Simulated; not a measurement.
**GaN (P6_3mc): Pb_Ga, q = +1**

One charge state (+1) of a substitutional impurity in GaN (P6_3mc), run in a cell of 72 host atoms with 1 Ga taken out and 1 Pb put in.

Method: plane-wave PAW DFT, r2SCAN; relaxation and single points of a defect supercell at fixed charge in a uniform background.

## Step 1: The starting structure

The cell holds 72 atoms: 35 Ga, 36 N and 1 Pb. Its edges and angles: a = 9.550 Å, b = 9.550 Å, c = 10.368 Å, α = 90.0°, β = 90.0°, γ = 120.0°. It derives from GaN (space group P6_3mc). Nearest the centre at fractional (0.444, 0.556, 0.500): Pb34 at 0.00 Å, N11 at 1.95 Å, N43 at 1.95 Å, N35 at 1.95 Å, N40 at 1.95 Å, Ga9 at 3.18 Å, Ga13 at 3.18 Å, Ga41 at 3.18 Å. The cell carries charge +1.

As a file:

```xyz
72
Lattice="9.5498 0.0000 0.0000 -4.7749 8.2704 0.0000 0.0000 0.0000 10.3677" Properties=species:S:1:pos:R:3 pbc="T T T"
Ga    1.5916    0.9189    2.5873
Ga    0.0000    1.8379    5.1792
N     1.5916    0.9189    4.5405
N     0.0000    1.8379    1.9486
Ga    1.5916    0.9189    7.7711
Ga    0.0000    1.8379   10.3630
N     1.5916    0.9189    9.7243
N     0.0000    1.8379    7.1324
Ga    0.0000    3.6757    2.5873
Ga   -1.5916    4.5947    5.1792
N     0.0000    3.6757    4.5405
N    -1.5916    4.5947    1.9486
Ga    0.0000    3.6757    7.7711
Ga   -1.5916    4.5947   10.3630
N     0.0000    3.6757    9.7243
N    -1.5916    4.5947    7.1324
Ga   -1.5916    6.4325    2.5873
Ga   -3.1833    7.3515    5.1792
N    -1.5916    6.4325    4.5405
N    -3.1833    7.3515    1.9486
Ga   -1.5916    6.4325    7.7711
Ga   -3.1833    7.3515   10.3630
N    -1.5916    6.4325    9.7243
N    -3.1833    7.3515    7.1324
Ga    4.7749    0.9189    2.5873
Ga    3.1833    1.8379    5.1792
N     4.7749    0.9189    4.5405
N     3.1833    1.8379    1.9486
Ga    4.7749    0.9189    7.7711
Ga    3.1833    1.8379   10.3630
N     4.7749    0.9189    9.7243
N     3.1833    1.8379    7.1324
Ga    3.1833    3.6757    2.5873
Pb    1.5916    4.5947    5.1792
N     3.1833    3.6757    4.5405
N     1.5916    4.5947    1.9486
Ga    3.1833    3.6757    7.7711
Ga    1.5916    4.5947   10.3630
N     3.1833    3.6757    9.7243
N     1.5916    4.5947    7.1324
Ga    1.5916    6.4325    2.5873
Ga    0.0000    7.3515    5.1792
N     1.5916    6.4325    4.5405
N     0.0000    7.3515    1.9486
Ga    1.5916    6.4325    7.7711
Ga    0.0000    7.3515   10.3630
N     1.5916    6.4325    9.7243
N     0.0000    7.3515    7.1324
Ga    7.9582    0.9189    2.5873
Ga    6.3665    1.8379    5.1792
N     7.9582    0.9189    4.5405
N     6.3665    1.8379    1.9486
Ga    7.9582    0.9189    7.7711
Ga    6.3665    1.8379   10.3630
N     7.9582    0.9189    9.7243
N     6.3665    1.8379    7.1324
Ga    6.3665    3.6757    2.5873
Ga    4.7749    4.5947    5.1792
N     6.3665    3.6757    4.5405
N     4.7749    4.5947    1.9486
Ga    6.3665    3.6757    7.7711
Ga    4.7749    4.5947   10.3630
N     6.3665    3.6757    9.7243
N     4.7749    4.5947    7.1324
Ga    4.7749    6.4325    2.5873
Ga    3.1833    7.3515    5.1792
N     4.7749    6.4325    4.5405
N     3.1833    7.3515    1.9486
Ga    4.7749    6.4325    7.7711
Ga    3.1833    7.3515   10.3630
N     4.7749    6.4325    9.7243
N     3.1833    7.3515    7.1324
```

Screening for the image-charge correction: ε∞ = (5.83, 5.83, 6.02), ε0 = (10.10, 10.10, 11.19), computed on the host (DFPT, PBEsol, on the r2SCAN cell), and a cell off the functional's own equilibrium shifts the ionic part.

The cell's shortest repeat is 9.5 Å.

The run is spin-polarised, with the moment locked to 2 μB.

## Step 2: Relaxing the atoms, r2SCAN

Random displacements of about 0.05 Å break the site symmetry at the start, so that the relaxation can reach a distorted minimum if there is one. Forces are taken at one point at (¼, ¼, ¼). The cell holds 1 electron fewer than the neutral one, with a uniform background that keeps it neutral on the whole. The moment is locked at 2 μB to get this spin state; other moments, where tried, are runs of their own.

qp1_M2.relax/input.yaml

```yaml
crystal:
  lattice:
    - [9.54981763, 0.0, 0.0]
    - [-4.77490882, 8.27038467, 0.0]
    - [0.0, 0.0, 10.36766323]
  atoms:
    - { symbol: Ga, position: [0.22222222, 0.11111111, 0.24955312] }
    - { symbol: Ga, position: [0.11111111, 0.22222222, 0.49955312] }
    - { symbol: "N", position: [0.22222222, 0.11111111, 0.43794688] }
    - { symbol: "N", position: [0.11111111, 0.22222222, 0.18794688] }
    - { symbol: Ga, position: [0.22222222, 0.11111111, 0.74955312] }
    - { symbol: Ga, position: [0.11111111, 0.22222222, 0.99955312] }
    - { symbol: "N", position: [0.22222222, 0.11111111, 0.93794688] }
    - { symbol: "N", position: [0.11111111, 0.22222222, 0.68794688] }
    - { symbol: Ga, position: [0.22222222, 0.44444444, 0.24955312] }
    - { symbol: Ga, position: [0.11111111, 0.55555556, 0.49955312] }
    - { symbol: "N", position: [0.22222222, 0.44444444, 0.43794688] }
    - { symbol: "N", position: [0.11111111, 0.55555556, 0.18794688] }
    - { symbol: Ga, position: [0.22222222, 0.44444444, 0.74955312] }
    - { symbol: Ga, position: [0.11111111, 0.55555556, 0.99955312] }
    - { symbol: "N", position: [0.22222222, 0.44444444, 0.93794688] }
    - { symbol: "N", position: [0.11111111, 0.55555556, 0.68794688] }
    - { symbol: Ga, position: [0.22222222, 0.77777778, 0.24955312] }
    - { symbol: Ga, position: [0.11111111, 0.88888889, 0.49955312] }
    - { symbol: "N", position: [0.22222222, 0.77777778, 0.43794688] }
    - { symbol: "N", position: [0.11111111, 0.88888889, 0.18794688] }
    - { symbol: Ga, position: [0.22222222, 0.77777778, 0.74955312] }
    - { symbol: Ga, position: [0.11111111, 0.88888889, 0.99955312] }
    - { symbol: "N", position: [0.22222222, 0.77777778, 0.93794688] }
    - { symbol: "N", position: [0.11111111, 0.88888889, 0.68794688] }
    - { symbol: Ga, position: [0.55555556, 0.11111111, 0.24955312] }
    - { symbol: Ga, position: [0.44444444, 0.22222222, 0.49955312] }
    - { symbol: "N", position: [0.55555556, 0.11111111, 0.43794688] }
    - { symbol: "N", position: [0.44444444, 0.22222222, 0.18794688] }
    - { symbol: Ga, position: [0.55555556, 0.11111111, 0.74955312] }
    - { symbol: Ga, position: [0.44444444, 0.22222222, 0.99955312] }
    - { symbol: "N", position: [0.55555556, 0.11111111, 0.93794688] }
    - { symbol: "N", position: [0.44444444, 0.22222222, 0.68794688] }
    - { symbol: Ga, position: [0.55555556, 0.44444444, 0.24955312] }
    - { symbol: Pb, position: [0.44444444, 0.55555556, 0.49955312] }
    - { symbol: "N", position: [0.55555556, 0.44444444, 0.43794688] }
    - { symbol: "N", position: [0.44444444, 0.55555556, 0.18794688] }
    - { symbol: Ga, position: [0.55555556, 0.44444444, 0.74955312] }
    - { symbol: Ga, position: [0.44444444, 0.55555556, 0.99955312] }
    - { symbol: "N", position: [0.55555556, 0.44444444, 0.93794688] }
    - { symbol: "N", position: [0.44444444, 0.55555556, 0.68794688] }
    - { symbol: Ga, position: [0.55555556, 0.77777778, 0.24955312] }
    - { symbol: Ga, position: [0.44444444, 0.88888889, 0.49955312] }
    - { symbol: "N", position: [0.55555556, 0.77777778, 0.43794688] }
    - { symbol: "N", position: [0.44444444, 0.88888889, 0.18794688] }
    - { symbol: Ga, position: [0.55555556, 0.77777778, 0.74955312] }
    - { symbol: Ga, position: [0.44444444, 0.88888889, 0.99955312] }
    - { symbol: "N", position: [0.55555556, 0.77777778, 0.93794688] }
    - { symbol: "N", position: [0.44444444, 0.88888889, 0.68794688] }
    - { symbol: Ga, position: [0.88888889, 0.11111111, 0.24955312] }
    - { symbol: Ga, position: [0.77777778, 0.22222222, 0.49955312] }
    - { symbol: "N", position: [0.88888889, 0.11111111, 0.43794688] }
    - { symbol: "N", position: [0.77777778, 0.22222222, 0.18794688] }
    - { symbol: Ga, position: [0.88888889, 0.11111111, 0.74955312] }
    - { symbol: Ga, position: [0.77777778, 0.22222222, 0.99955312] }
    - { symbol: "N", position: [0.88888889, 0.11111111, 0.93794688] }
    - { symbol: "N", position: [0.77777778, 0.22222222, 0.68794688] }
    - { symbol: Ga, position: [0.88888889, 0.44444444, 0.24955312] }
    - { symbol: Ga, position: [0.77777778, 0.55555556, 0.49955312] }
    - { symbol: "N", position: [0.88888889, 0.44444444, 0.43794688] }
    - { symbol: "N", position: [0.77777778, 0.55555556, 0.18794688] }
    - { symbol: Ga, position: [0.88888889, 0.44444444, 0.74955312] }
    - { symbol: Ga, position: [0.77777778, 0.55555556, 0.99955312] }
    - { symbol: "N", position: [0.88888889, 0.44444444, 0.93794688] }
    - { symbol: "N", position: [0.77777778, 0.55555556, 0.68794688] }
    - { symbol: Ga, position: [0.88888889, 0.77777778, 0.24955312] }
    - { symbol: Ga, position: [0.77777778, 0.88888889, 0.49955312] }
    - { symbol: "N", position: [0.88888889, 0.77777778, 0.43794688] }
    - { symbol: "N", position: [0.77777778, 0.88888889, 0.18794688] }
    - { symbol: Ga, position: [0.88888889, 0.77777778, 0.74955312] }
    - { symbol: Ga, position: [0.77777778, 0.88888889, 0.99955312] }
    - { symbol: "N", position: [0.88888889, 0.77777778, 0.93794688] }
    - { symbol: "N", position: [0.77777778, 0.88888889, 0.68794688] }
  host:
    repeats: [3, 3, 2]
    atoms:
      - { symbol: Ga, position: [0.66666667, 0.33333333, 0.49910624] }
      - { symbol: Ga, position: [0.33333333, 0.66666667, 0.99910624] }
      - { symbol: "N", position: [0.66666667, 0.33333333, 0.87589376] }
      - { symbol: "N", position: [0.33333333, 0.66666667, 0.37589376] }
total_charge: 1
basis:
  ecutwfc: 500
  xc_grid: 2
hamiltonian:
  xc: r2scan
  pseudopotentials: { kind: paw, paw: { folder: soft_1 } }
kpoints:
  mp_grid: { grid: [1, 1, 1], shift: [0.25, 0.25, 0.25] }
magnetization:
  spin_polarized: true
  initial_magnetization: 2
  spin_locking: { lock_magnetization: hard }
scf:
  occupations: { method: fixed }
  max_iter: 100
output:
  forces: true
  charged_corrections:
    epsilon: [5.83, 5.83, 6.02]
    static_epsilon: [10.1, 10.1, 11.19]
    defect_position: [0.444444, 0.555556, 0.499553]
relax:
  f_tol: 0.02
  max_steps: 80
  random_displacement: { amplitude: 0.05, seed: 2143 }
checkpoint:
  write: "../qp1_M2.relax.run"
  compress: false
  write_wavefunctions: true
  write_every: 100000
```

Command:

```bash
dft run input.yaml --threads 4 --pin off --max-ram 15073MiB --backend cpu --events-out ev --progress --plain --runs-dir out
```

Numbers of over 12 decimals in the logs are rounded to 6 here.

What it wrote:

```text
[... repeated set-up lines and file paths are left out, and long positions are rounded to six places ...]
Warning: This run holds its total moment fixed (magnetization.spin_locking.lock_magnetization: hard) and mixes its density by anderson or broyden (scf.mixing.algorithm, typed or taken by auto). [...]
Engine: dft, aarch64-unknown-linux-gnu
Pseudopotentials: kind: paw
Pseudopotential: Ga, paw, valence charge 13, recommended cutoff 500 eV (meta_gga), soft_1/Ga.paw
Pseudopotential: N, paw, valence charge 5, recommended cutoff 500 eV (meta_gga), soft_1/N.paw
Pseudopotential: Pb, paw, valence charge 14, recommended cutoff 500 eV (meta_gga), soft_1/Pb.paw
Functional definition: r2SCAN
  parameter k0 = 0.174
  parameter k1 = 0.065
  parameter a1 = 4.9479
  exchange = r2scan_x(k0 = k0, k1 = k1, a1 = a1)
  correlation = r2scan_c
Crystal: 72 atoms, lattice volume = 818.845 Å³
Basis set: ecut = 500 eV, 20899 PW (Γ), exchange–correlation on 144×144×160 points (8 copies of the dense FFT grid, shifted against one another)
Bands: 397, of which v1, the nominal top of the filled ones, is band 324 counted from 1 (323 counted from 0)
Symmetry: 1 space group operations
k-points: 1
Non-local potential: Ga, projectors of the file, l = 0: 2, l = 1: 2, l = 2: 3, l = 3: 1
Non-local potential: N, projectors of the file, l = 0: 2, l = 1: 2, l = 2: 1
Non-local potential: Pb, projectors of the file, l = 0: 2, l = 1: 2, l = 2: 2, l = 3: 1
PAW form: soft (Blöchl's): semilocal exchange-correlation on the pseudo side does not see the compensation charge
PAW frozen core: Ga, regenerated for the run's functional (the file was generated under x = pbe(κ = 0.804, μ = 0.219515), c = pbe(β = 0.066725))
PAW frozen core: N, regenerated for the run's functional (the file was generated under x = pbe(κ = 0.804, μ = 0.219515), c = pbe(β = 0.066725))
PAW frozen core: Pb, regenerated for the run's functional (the file was generated under x = pbe(κ = 0.804, μ = 0.219515), c = pbe(β = 0.066725))
PAW one-centre angular grid: Ga, 590 points (default); XC on 160 Gauss nodes
PAW one-centre angular grid: N, 302 points (default); XC on 160 Gauss nodes
PAW one-centre angular grid: Pb, 590 points (default); XC on 160 Gauss nodes
Initial density: superposition of atomic densities (chi_scale 0.1, normalization cell, long waves kept (reshape's long-wave potential 0.33 eV rms))
Starting moments: Σ|m| = 2 μB on 72 of 72 sites
Initial wavefunctions: pseudopotential atomic-orbital guess
Functional: x = r2scan, c = r2scan; τ floored in thin density (d = 2e-4 eV/Å³)
SCF iter   1: F=—  HF=-158507.080902 eV  |F-HF|=—  |Δ(HF+E_count)|=         —  Δρ=6.24e-2 (↑5.94e-2 ↓6.24e-2)  dr2=1.07e2  dr2_τ=2.61e0  dr2_m=1.83e-1  M=2.000 μB ∫|m|=2.016 μB  β_m=1.20  ethr=3.10e-3  ⟨swp⟩=4.0  Hψ=2284  notcnv=0  defer=136
preconditioner: auto → Resta (q_TF=auto, 2.624 Å⁻¹)  ε∞=4.4  [insulator: Δε(μ)=0.128 eV  Ē_g=18.008 eV  n_scr=236 (ndim 8)  ℏωp=33.0 eV  f_vac=0.000  ε∞_Penn≈4.4]
spin=Collinear: Resta preconditioning applied to the charge; magnetization (m = ρ↑ − ρ↓) channel mixes plain (no charge-response kernel on spin).
SCF iter   2: F=—  HF=-158488.712261 eV  |F-HF|=—  |Δ(HF+E_count)|=    1.84e1  Δρ=3.88e-2 (↑3.88e-2 ↓3.77e-2)  dr2=3.71e1  dr2_τ=1.49e-1  dr2_m=2.22e-2  M=2.000 μB ∫|m|=2.056 μB  β_m=1.20  ethr=3.10e-3  ⟨swp⟩=3.0  Hψ=1520  notcnv=0  defer=141  κ⁻¹=1.0e0(r=1)
SCF iter   3: F=—  HF=-158484.864611 eV  |F-HF|=—  |Δ(HF+E_count)|=    3.85e0  Δρ=1.81e-2 (↑1.71e-2 ↓1.81e-2)  dr2=6.01e0  dr2_τ=3.48e-2  dr2_m=2.64e-2  M=2.000 μB ∫|m|=2.149 μB  β_m=1.20  ethr=3.10e-3  ⟨swp⟩=4.0  Hψ=1340  notcnv=0  defer=141  κ⁻¹=7.7e-2(r=2)
SCF iter   4: F=—  HF=-158484.494563 eV  |F-HF|=—  |Δ(HF+E_count)|=   3.70e-1  Δρ=1.03e-2 (↑1.03e-2 ↓9.93e-3)  dr2=1.96e0  dr2_τ=1.87e-2  dr2_m=3.30e-3  M=2.000 μB ∫|m|=2.180 μB  β_m=1.20  ethr=9.27e-4  ⟨swp⟩=2.5  Hψ=1063  notcnv=0  defer=142  κ⁻¹=1.9e-2(r=3)
SCF iter   5: F=—  HF=-158484.371458 eV  |F-HF|=—  |Δ(HF+E_count)|=   1.23e-1  Δρ=3.56e-3 (↑3.31e-3 ↓3.56e-3)  dr2=3.34e-1  dr2_τ=3.30e-3  dr2_m=3.13e-3  M=2.000 μB ∫|m|=2.158 μB  β_m=1.20  ethr=3.03e-4  ⟨swp⟩=2.5  Hψ=863  notcnv=0  defer=142  κ⁻¹=2.5e-3(r=4)
SCF iter   6: F=—  HF=-158484.395815 eV  |F-HF|=—  |Δ(HF+E_count)|=   2.44e-2  Δρ=2.22e-3 (↑1.98e-3 ↓2.22e-3)  dr2=7.92e-2  dr2_τ=9.65e-4  dr2_m=1.19e-3  M=2.000 μB ∫|m|=2.147 μB  β_m=1.20  ethr=5.16e-5  ⟨swp⟩=3.5  Hψ=1319  notcnv=0  defer=142  κ⁻¹=1.1e-3(r=5)
SCF iter   7: F=—  HF=-158484.425249 eV  |F-HF|=—  |Δ(HF+E_count)|=   2.94e-2  Δρ=1.39e-3 (↑1.39e-3 ↓1.32e-3)  dr2=2.88e-2  dr2_τ=1.47e-4  dr2_m=1.72e-4  M=2.000 μB ∫|m|=2.152 μB  β_m=1.20  ethr=1.22e-5  ⟨swp⟩=2.5  Hψ=1466  notcnv=0  defer=142  κ⁻¹=1.3e-4(r=6)
SCF iter   8: F=—  HF=-158484.437831 eV  |F-HF|=—  |Δ(HF+E_count)|=   1.26e-2  Δρ=6.29e-4 (↑6.02e-4 ↓6.29e-4)  dr2=5.90e-3  dr2_τ=4.48e-5  dr2_m=1.08e-4  M=2.000 μB ∫|m|=2.157 μB  β_m=1.20  ethr=4.44e-6  ⟨swp⟩=2.5  Hψ=1307  notcnv=0  defer=142  κ⁻¹=6.3e-5(r=7)
SCF iter   9: F=—  HF=-158484.439431 eV  |F-HF|=—  |Δ(HF+E_count)|=   1.60e-3  Δρ=1.77e-4 (↑1.55e-4 ↓1.77e-4)  dr2=7.98e-4  dr2_τ=1.12e-5  dr2_m=5.65e-5  M=2.000 μB ∫|m|=2.149 μB  β_m=1.20  ethr=9.10e-7  ⟨swp⟩=3.0  Hψ=1483  notcnv=0  defer=142  κ⁻¹=1.3e-5(r=8)
[...]
relax step   6: F+E_penalty+E_count = -158488.91641716 eV  Δ(F+E_penalty+E_count) = -4.005e-4 eV  max|allowed force component| = 9.555e-3 eV/Å  Δτ_max = 0.0049 Å  (8 SCF iters, accepted)
NSCF: frozen V_eff on 1 k-points
the band table was solved once a step of the walk had ended and its energy, with any forces and stress, was formed, with the checks that follow a solve (3060 applications of the Hamiltonian). They found nothing against the state; [...]
iter 1 solved again at ethr=2.20e-12 eV; its pass at ethr=3.10e-3 eV (dr2=1.42e-8 eV) is discarded
SCF iter   1: F=—  HF=-158488.916417 eV  |F-HF|=—  |Δ(HF+E_count)|=         —  Δρ=7.21e-7 (↑6.98e-7 ↓7.21e-7)  dr2=1.41e-8  dr2_τ=9.98e-11  dr2_m=8.90e-11  M=2.000 μB ∫|m|=2.417 μB  β_m=1.20  ethr=2.20e-12  ⟨swp⟩=2.0  Hψ=2809  notcnv=0
SCF iter   2: F=-158488.916417 eV  HF=-158488.916417 eV  |F-HF|=9.02e-9  |Δ(HF+E_count)|=   8.12e-9  Δρ=5.15e-7 (↑5.15e-7 ↓5.14e-7)  dr2=6.62e-9  dr2_τ=4.95e-11  dr2_m=1.56e-11  M=2.000 μB ∫|m|=2.417 μB  ethr=2.17e-12  ⟨swp⟩=2.5  Hψ=1451  notcnv=0
SCF 7 converged in 2 iterations: F = -158488.916417 eV  dr2 = 6.62e-9
NSCF: frozen V_eff on 1 k-points
the band table was solved once a step of the walk had ended and its energy, with any forces and stress, was formed, with the checks that follow a solve (2251 applications of the Hamiltonian). They found nothing against the state; [...]
SCF converged after 2 iterations
Stability not checked: this state was not tested for a lower state beside it, because the mixer in use, unlike msr1, does not test its closes by its own steps (another_mixer; see scf.mixing.algorithm and scf.lower_state_search)
Magnetization: 2.0000 μB (325.0000 up, 323.0000 down)
Absolute magnetization: 2.3628 μB (∫|ρ↑−ρ↓|, with the PAW one-centre terms)
Spin contamination: 0.0100 ħ² per cell (⟨S²⟩ above its minimum at these occupations)
Per-site moments (μB) at R_I (Å): [(0.000532447, 0.799835), (0.000252158, 0.788270), (0.024606, 0.801005), [... 69 left out ...]
Free energy (F): -158488.916417 eV
Harris-Foulkes:  -158488.916417 eV  (|F-HF|=9.02e-9)
Internal energy: -158488.916417 eV  (E = F + TS)
E sigma→0 (E₀):  -158488.916417 eV
Fermi energy:    10.547291 (↑ 11.621169, ↓ 9.355837) eV
--- Per-component energies (eV) ---
  E_band       = -426.554634
  E_kinetic    = 8839.776803
  E_local      = -50475.198542  (includes V_loc(G=0)·N_el)
  E_nonlocal   = -1511.039578
  E_hartree    = 31846.306936
  E_xc         = -4302.170089
  E_vxc        = -5127.828574  (∫ρ·V_xc dr)
  E_paw        = -85502.712148  (= ΣΔE_a)
  E_vpaw       = -16126.962718  (= ΣTr[D̂ρ^β])
  E_aug_tail   = 0.000826  (compensation charges beyond the density's cutoff)
  E_vtau       = 282.083741  (kinetic-family band-sum trace: ∫τ·v_τ [+ j·A + Jᵃ·Aᵃ] dr)
  E_ewald      = -57360.924308
  E_core_change = -22.956318  (= ΣΔE_core)
  E_smearing   = -0.000000  (= −TS)
  E_closure    = 0.000000  (closes the sum)
  E_deformation_potential = 18.327354  (in the stress; not in F)
  Σ components = -158488.916417   (vs F -158488.916417, Δ=0.00e0)
--- Forces (eV/Å), atoms counted from 1 ---
  atom   1  Ga     0.00088800     0.00142957    -0.00178176
  atom   2  Ga    -0.00053873    -0.00110388     0.00601537
  [... 6 atoms left out ...]
  atom   9  Ga     0.00071026     0.00016274    -0.00099169
  [... 1 atom left out ...]
  atom  11  N     -0.00122090    -0.00225755     0.00161118
  [... 1 atom left out ...]
  atom  13  Ga     0.00212467    -0.00038859     0.00182696
  [... 19 atoms left out ...]
  atom  33  Ga     0.00422813    -0.00269610     0.00304612
  atom  34  Pb     0.00204879    -0.00216018     0.00662866
  atom  35  N      0.00521186    -0.00075137     0.00294808
  [... 4 atoms left out ...]
  atom  40  N     -0.00061666     0.00262001    -0.00502160
  atom  41  Ga     0.00157699     0.00220377    -0.00028729
  [... 1 atom left out ...]
  atom  43  N     -0.00025470    -0.00398275     0.00973933
  [... 1 atom left out ...]
  atom  45  Ga     0.00014001    -0.00112275    -0.00396427
  [... 27 atoms left out ...]
  max |Σ_I F_I| component: 1.28e-2 eV/Å
--- Charged-cell corrections in eV (Makov–Payne, q = +1.000 e, ε = [10.100, 10.100, 11.190]) ---
  F (periodic)     = -158488.916417  (uncorrected; the corrections below are reported, never added to it)
  E_corr1          = +0.209877  (monopole, q²α_M/2ε̄L, of the cell on which ε is isotropic)
  F Makov-Payne    = -158488.706540  (F + E_corr1; no measured alignment; for a localised charge, not one spread in a band: unchecked)
  no potential alignment in this run, which stands beside a crystal: run the host's input off dft write-host-input, and read the two finished runs by dft place-levels (neither reads a slab, a wire or a sheet, whose cell leaves a vacuum)
--- Band table (eV) ---
  k-point 0 ↑: bands = ["-7.1981", "-7.1610", "-7.0964", "-6.9658", [... 389 left out ...] "18.9233", "18.9607", "19.0999", "19.1777"]
  k-point 0 ↓: bands = ["-7.0402", "-6.9769", "-6.9335", "-6.8751", [... 389 left out ...] "18.9634", "19.0099", "19.1268", "19.2035"]
--- Relaxed structure (6 steps of the walk, 6 accepted, 0 SCFs on fresh bases) ---
  F+E_penalty+E_count = -158488.91641716 eV   max|allowed force component| = 9.555e-3 eV/Å
  atoms:
    - { symbol: Ga, position: [0.221853, 0.109730, 0.249671] }
    - { symbol: Ga, position: [0.106306, 0.218216, 0.500446] }
    [... 6 atoms left out ...]
    - { symbol: Ga, position: [0.217340, 0.440893, 0.243174] }
    [... 1 atom left out ...]
    - { symbol: N, position: [0.191775, 0.429103, 0.427406] }
    [... 1 atom left out ...]
    - { symbol: Ga, position: [0.216772, 0.440914, 0.757466] }
    [... 19 atoms left out ...]
    - { symbol: Ga, position: [0.558104, 0.440908, 0.242541] }
    - { symbol: Pb, position: [0.443713, 0.555528, 0.502959] }
    - { symbol: N, position: [0.570938, 0.428232, 0.426611] }
    [... 4 atoms left out ...]
    - { symbol: N, position: [0.443954, 0.555249, 0.720393] }
    - { symbol: Ga, position: [0.558137, 0.781631, 0.243169] }
    [... 1 atom left out ...]
    - { symbol: N, position: [0.570053, 0.807246, 0.427384] }
    [... 1 atom left out ...]
    - { symbol: Ga, position: [0.558253, 0.782371, 0.757537] }
    [... 27 atoms left out ...]
```

The job ended after 6.5 min (4 threads of Arm Neoverse V2, shared host; peak memory 5 GiB; 26 min of CPU time).

(Part 1 of 2 ends here.)

[Logs are printed without paths, hosts, clocks, repeated set-up lines and the standing remarks that a program may print on its own settings, such as how far it seeks lower states.]

[Hosts, paths, dates, database ids (printed as entryN), source tags and the programs' standing remarks are cut or masked in the printed files.]

[A defect's name tells the site on which it was built; relaxed atoms can leave that site.]

[For some hosts the program warned that the k-mesh of the response run may be too coarse for force constants and the static dielectric constant; such warnings are not shown here.]
